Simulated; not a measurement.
# Al_N (−1) in a 54-atom cell of AlN (F-43m), part 2 of 2

Aim: the structure, spin and electronic states of Al_N in AlN (F-43m) with charge −1. The model is a cell of 54 host atoms with 1 N taken out and 1 Al put in.

Plane-wave PAW DFT, r2SCAN; relaxation and single points of a defect supercell at fixed charge in a uniform background.

So far: The structure; Relaxing the atoms, r2SCAN.

## 3. Levels and charges at this geometry

Level of this step: plane-wave PAW DFT, r2SCAN; single point of a charged defect supercell on the structure relaxed with r2SCAN; PAW set soft_1.

Defect states can disperse in a cell of this size, so the energy is taken again at a 2×2×2 shifted mesh, on the relaxed structure. This run also reports how far each state near the gap is spread, and the spin density at the nuclei.

The sampling is now a 2×2×2 shifted mesh.

The input, qm1_M1.point/input.yaml:

```yaml
crystal:
  checkpoint: "../qm1_M1.relax.run"
  host: checkpoint
total_charge: -1
basis:
  ecutwfc: 500
  xc_grid: 2
hamiltonian:
  xc: r2scan
  pseudopotentials: { kind: paw, paw: { folder: soft_1 } }
kpoints:
  mp_grid: { grid: [2, 2, 2], shift: [0.5, 0.5, 0.5] }
magnetization:
  spin_polarized: true
  initial_magnetization: 1
  spin_locking: { lock_magnetization: hard }
scf:
  occupations: { method: fermi_dirac, width: 0.01 }
  max_iter: 80
output:
  forces: true
  eigenvalues: true
  charged_corrections:
    epsilon: 4.64
    static_epsilon: 8.51
    defect_position: [0.416667, 0.416667, 0.416667]
  eigenstates: { localisation: true }
  populations: true
  efg: {}
checkpoint:
  read: "../qm1_M1.relax.run"
  write: "../qm1_M1.point.run"
  compress: false
  write_wavefunctions: false
  write_every: 100000
```

Command:

```
$ dft run input.yaml --threads 4 --pin off --max-ram 7536MiB --backend cpu --events-out ev --progress --plain --runs-dir out
```

Numbers of over 12 decimals in the logs are rounded to 6 here.

Log:

```text
[...]
crystal.checkpoint: the structure is that of <dir>, a `relax` run, at its step 10: its result, under r2scan at a charge of -1 e; 54 atoms read, 0 with a starting moment; crystal.structure_sha256 for this input is
[...]
Crystal: 54 atoms, lattice volume = 563.102 Å³
Basis set: ecut = 500 eV, 14331 PW (Γ), exchange–correlation on 144×144×144 points (8 copies of the dense FFT grid, shifted against one another)
Bands: 162, of which v1, the nominal top of the filled ones, is band 108 counted from 1 (107 counted from 0)
Symmetry: 1 space group operations
[...]
k-points: 4 of 8 (time reversal used)
[...]
Stability of the state it starts from, as read at its close in the collinear treatment: not read, because the mixer in use, unlike msr1, does not test its closes by its own steps (another_mixer); its run was given moments
Starting moments: Σ|m| = 1 μB on 54 of 54 sites; this step starts from the density that it was given
[...]
SCF iter  12: F=-25200.088048 eV  HF=-25200.088048 eV  |F-HF|=7.82e-10  |Δ(HF+E_count)|=   4.94e-9  Δρ=4.24e-7 (↑4.24e-7 ↓4.21e-7)  dr2=3.15e-9  dr2_τ=2.50e-11  dr2_m=9.61e-11  M=1.000 μB ∫|m|=1.254 μB  ethr=5.62e-12  ⟨swp⟩=3.2  Hψ=2434  notcnv=0
SCF 1 converged in 12 iterations: F = -25200.088048 eV  dr2 = 3.15e-9
[...]
this state was not tested for a lower state beside it, because the mixer in use, unlike msr1, does not test its closes by its own steps (another_mixer; see scf.mixing.algorithm and scf.lower_state_search)
SCF converged after 12 iterations
Magnetization: 1.0000 μB (108.0000 up, 107.0000 down)
Absolute magnetization: 1.2641 μB (∫|ρ↑−ρ↓|, with the PAW one-centre terms)
[...]
Per-site moments (μB) at R_I (Å): [(-4.104343369808052e-5, 0.779226), (-0.000428116, 0.778222), (0.00212184, 0.753700), [... 51 left out ...]
Free energy (F): -25200.088048 eV
[...]
Internal energy: -25200.088048 eV  (E = F + TS)
E sigma→0 (E₀):  -25200.088048 eV
Fermi energy:    10.468722 (↑ 10.553919, ↓ 10.468722) eV
[...]
--- Forces (eV/Å), atoms counted from 1 ---
  atom   1  Al     0.04241548     0.05438715     0.04475663
  atom   2  N     -0.00653348    -0.04356946    -0.00833440
  [... 13 atoms left out ...]
  atom  16  N     -0.01896980    -0.03117079    -0.09119863
  [... 7 atoms left out ...]
  atom  24  N     -0.05094363    -0.12867945     0.00658665
  [... 2 atoms left out ...]
  atom  27  Al    -0.12686722     0.08927653    -0.12989294
  atom  28  Al     0.08976965    -0.10928881     0.07784971
  atom  29  Al     0.05483369     0.09821929    -0.13425978
  [... 2 atoms left out ...]
  atom  32  N     -0.08442271    -0.03501862    -0.01881791
  atom  33  Al     0.02199472     0.08438280     0.05066404
  [... 6 atoms left out ...]
  atom  40  N      0.01136759    -0.14516525    -0.05773031
  [... 4 atoms left out ...]
  atom  45  Al    -0.12687361     0.09829303     0.07914991
  atom  46  N      0.00625116    -0.10486123    -0.14271527
  [... 8 atoms left out ...]
  max |Σ_I F_I| component: 2.39e-2 eV/Å
--- PAW observables at the nuclei: V_zz in 10²¹ V/m², potentials from the cell's mean, atoms counted from 1 ---
  [... 30 lines on atoms farther from the defect left out ...]
  atom  16  N  V_zz =    -1.597593   η = 0.6676   by run symmetry: allowed
            electrostatic potential = -516.836143 V   contact ρ = 1411.268197 e/Å³   contact ρ_s (e/Å³): all electrons +0.252075, valence +0.297338
  [... 14 lines on atoms farther from the defect left out ...]
  atom  24  N  V_zz =    -1.563858   η = 0.7834   by run symmetry: allowed
[...]
atom  27  Al V_zz =    -1.424185   η = 0.3573   by run symmetry: allowed
[...]
atom  28  Al V_zz =    +7.721820   η = 0.0683   by run symmetry: allowed
[...]
atom  29  Al V_zz =    +1.228116   η = 0.6326   by run symmetry: allowed
[...]
atom  32  N  V_zz =    -1.518918   η = 0.7083   by run symmetry: allowed
[...]
atom  33  Al V_zz =    +0.592183   η = 0.6458   by run symmetry: allowed
[...]
atom  40  N  V_zz =    -1.658874   η = 0.7512   by run symmetry: allowed
[...]
atom  45  Al V_zz =    +1.265914   η = 0.8400   by run symmetry: allowed
[...]
atom  46  N  V_zz =    -2.185777   η = 0.5624   by run symmetry: allowed
[...]
--- Charged-cell corrections in eV (Makov–Payne, q = -1.000 e, ε = 4.640 of the electrons, 8.510 with the ions) ---
[...]
E_corr1          = +0.542727  (monopole, q²α_M/2εL)
  F Makov-Payne    = n/a  (the rows are of the electrons' constant alone; dft place-levels tells what screens the charge)
[...]
--- Band table (eV; the first three rows and the last of 8) ---
[...]
[... further k-points left out ...]
--- Löwdin populations: 54 sites ---
  site symbol       q [e]    m [muB]
     0     Al      1.8926    -0.0004
     1      N      6.0520    -0.0005
  [... 13 atoms left out ...]
    15      N      6.0518     0.0429
  [... 7 atoms left out ...]
    23      N      6.0461     0.0494
  [... 2 atoms left out ...]
    26     Al      2.1846     0.0245
    27     Al      3.5421     0.4808
    28     Al      2.1687     0.0616
  [... 2 atoms left out ...]
    31      N      6.0500     0.0459
    32     Al      2.1443     0.1086
  [... 6 atoms left out ...]
    39      N      6.0472     0.0466
  [... 4 atoms left out ...]
    44     Al      2.1740     0.0513
    45      N      6.0596     0.0205
  [... 8 atoms left out ...]
  spilling = 0.008440 (of n_electrons = 215.000000)
```

The job ended after 4.2 min (4 threads of AMD EPYC 7571, shared host; peak memory 3 GiB; 16 min of CPU time).

Under r2SCAN at a 2×2×2 shifted mesh the largest force component on this structure is 0.17 eV/Å, so it isn't at rest in these settings.

From eigenstates.tsv, first k-point; energies on the run's zero. The participation number counts the atoms that a state is spread over, of 54; bands count from 0.

| spin | band | energy (eV) | occupation | participation | largest share on | share |
| --- | --- | --- | --- | --- | --- | --- |
| down | 101 | 6.460 | 1.00 | 21.7 | N54 | 0.10 |
| down | 102 | 6.622 | 1.00 | 19.1 | N48 | 0.12 |
| down | 103 | 6.622 | 1.00 | 20.6 | N52 | 0.10 |
| down | 104 | 6.694 | 1.00 | 10.7 | Al28 | 0.26 |
| down | 105 | 10.034 | 1.00 | 7.6 | Al28 | 0.29 |
| down | 106 | 10.295 | 1.00 | 7.3 | Al28 | 0.30 |
| down | 107 | 11.133 | 0.00 | 7.9 | Al28 | 0.30 |
| down | 108 | 11.432 | 0.00 | 40.4 | Al27 | 0.06 |
| down | 109 | 11.667 | 0.00 | 42.9 | Al7 | 0.05 |
| down | 110 | 11.767 | 0.00 | 43.2 | Al33 | 0.05 |
| down | 111 | 12.087 | 0.00 | 36.2 | Al27 | 0.08 |
| up | 102 | 6.436 | 1.00 | 23.6 | N54 | 0.09 |
| up | 103 | 6.613 | 1.00 | 20.5 | N36 | 0.10 |
| up | 104 | 6.614 | 1.00 | 18.5 | N48 | 0.12 |
| up | 105 | 9.682 | 1.00 | 7.5 | Al28 | 0.31 |
| up | 106 | 9.998 | 1.00 | 7.1 | Al28 | 0.30 |
| up | 107 | 10.146 | 1.00 | 7.1 | Al28 | 0.30 |
| up | 108 | 11.420 | 0.00 | 40.4 | Al27 | 0.06 |
| up | 109 | 11.668 | 0.00 | 42.3 | Al7 | 0.05 |
| up | 110 | 11.701 | 0.00 | 44.7 | Al33 | 0.05 |
| up | 111 | 12.075 | 0.00 | 36.2 | Al27 | 0.08 |
| up | 112 | 12.453 | 0.00 | 40.7 | Al33 | 0.06 |

Under r2SCAN at the first k-point of a 2×2×2 shifted mesh, the highest filled state is spin down, spread over 7 of 54 atoms, and the lowest empty one, 0.84 eV above it, is spin down, spread over 8 of 54 atoms.

Löwdin populations of the atoms near the centre, and their excess over far atoms of the same element, which can also hold differences between inequivalent host sites (the log counts sites from 0):

| atom | distance from the centre (Å) | electrons | excess |
| --- | --- | --- | --- |
| Al28 | 0.08 | 3.542 | 1.641 |
| Al33 | 2.15 | 2.144 | 0.243 |
| Al29 | 2.20 | 2.169 | 0.268 |
| Al45 | 2.20 | 2.174 | 0.273 |
| Al27 | 2.23 | 2.185 | 0.284 |
| N32 | 3.15 | 6.050 | -0.003 |
| N16 | 3.15 | 6.052 | -0.002 |
| N24 | 3.16 | 6.046 | -0.007 |

The largest moments in the atoms' spheres: Al28 0.12, N24 0.04, N32 0.04, N40 0.04, N16 0.04, Al33 0.03 μB.

Contact couplings A = (2/3) μ0 ge μB gN μN ρs / (2S h), for each element's most abundant magnetic isotope:

| atom | isotope | distance from the centre (Å) | contact spin density (e/Å³) | A (MHz) |
| --- | --- | --- | --- | --- |
| Al33 | 27Al | 2.15 | 1.09 | 187.8 |
| Al29 | 27Al | 2.20 | 0.588 | 101.5 |
| Al45 | 27Al | 2.20 | 0.479 | 82.8 |
| Al28 | 27Al | 0.08 | 0.223 | 38.5 |
| Al27 | 27Al | 2.23 | 0.203 | 35.1 |
| Al19 | 27Al | 4.76 | 0.0904 | 15.6 |
| N24 | 14N | 3.16 | 0.300 | 14.4 |
| Al3 | 27Al | 4.76 | 0.0786 | 13.6 |
| N32 | 14N | 3.15 | 0.280 | 13.4 |
| N40 | 14N | 3.16 | 0.273 | 13.1 |

From the caveats of place-levels on the r2SCAN run of this state at a 2×2×2 shifted mesh, each cut to its opening words:

- charge −1 (1 μB): its alignment with the host at atomic sites is doubtful: the mean over the far sites moves by +0.2689 eV from their farther parts to their nearer, more than [...]
- charge −1 (1 μB): flagged: stability check not made

## 4. What came out

- charge: −1
- total moment: 1.00 μB, locked in the input
- energy gained in the first finished relaxation of this state as set up: 7.12 eV, from the randomly displaced start
- largest displacement from the ideal sites: 0.34 Å
- neighbours of Al28: Al 2.18, Al 2.19, Al 2.19, Al 2.22, N 3.11, N 3.11, N 3.13, N 3.16 Å
- correction by place-levels, image charge and alignment (r2SCAN): 0.15 eV
- move of Al28 off its site: 0.09 Å
- highest filled state at the first k-point: spin down, spread over 7 of 54 atoms
- lowest empty state at the first k-point: 0.84 eV above it, spin down, spread over 8 of 54 atoms

**Reading.** At charge −1 the cell relaxes by 7.12 eV from its start (a figure that depends in part on that start) in its first finished relaxation; after the last one (r2SCAN) atoms stand up to 0.34 Å from the ideal sites; at the first k-point the highest filled state is spread over 7 of 54 atoms and the lowest empty one lies 0.84 eV above it. place-levels (r2SCAN) holds charge −1 at 1 μB, and puts (0/−1) at 3.71 eV and (−1/−2) at 4.15 eV (with band filling) above the valence top, with a gap of 3.92 eV. The energy fell by 7.124 eV from the randomly displaced start; against the sites as typed, Al27 ends farthest off, by 0.34 Å, once the mean shift is taken out. Against a neutral run at the same places, place-levels reads the difference in charge as narrow (1.27 Å where it is widest against the cell, wide from 1.31 Å); the carrier so read can be that of either run. Limits: r2SCAN makes the gap too small and tends to spread out bound carriers; force components of up to 0.17 eV/Å remain in a run at the final settings.

[Logs are printed without paths, hosts, clocks, repeated set-up lines and the standing remarks that a program may print on its own settings, such as how far it seeks lower states.]

[Hosts, paths, dates, database ids (printed as entryN), source tags and the programs' standing remarks are cut or masked in the printed files.]

[A defect's name tells the site on which it was built; relaxed atoms can leave that site.]

[For some hosts the program warned that the k-mesh of the response run may be too coarse for force constants and the static dielectric constant; such warnings are not shown here.]
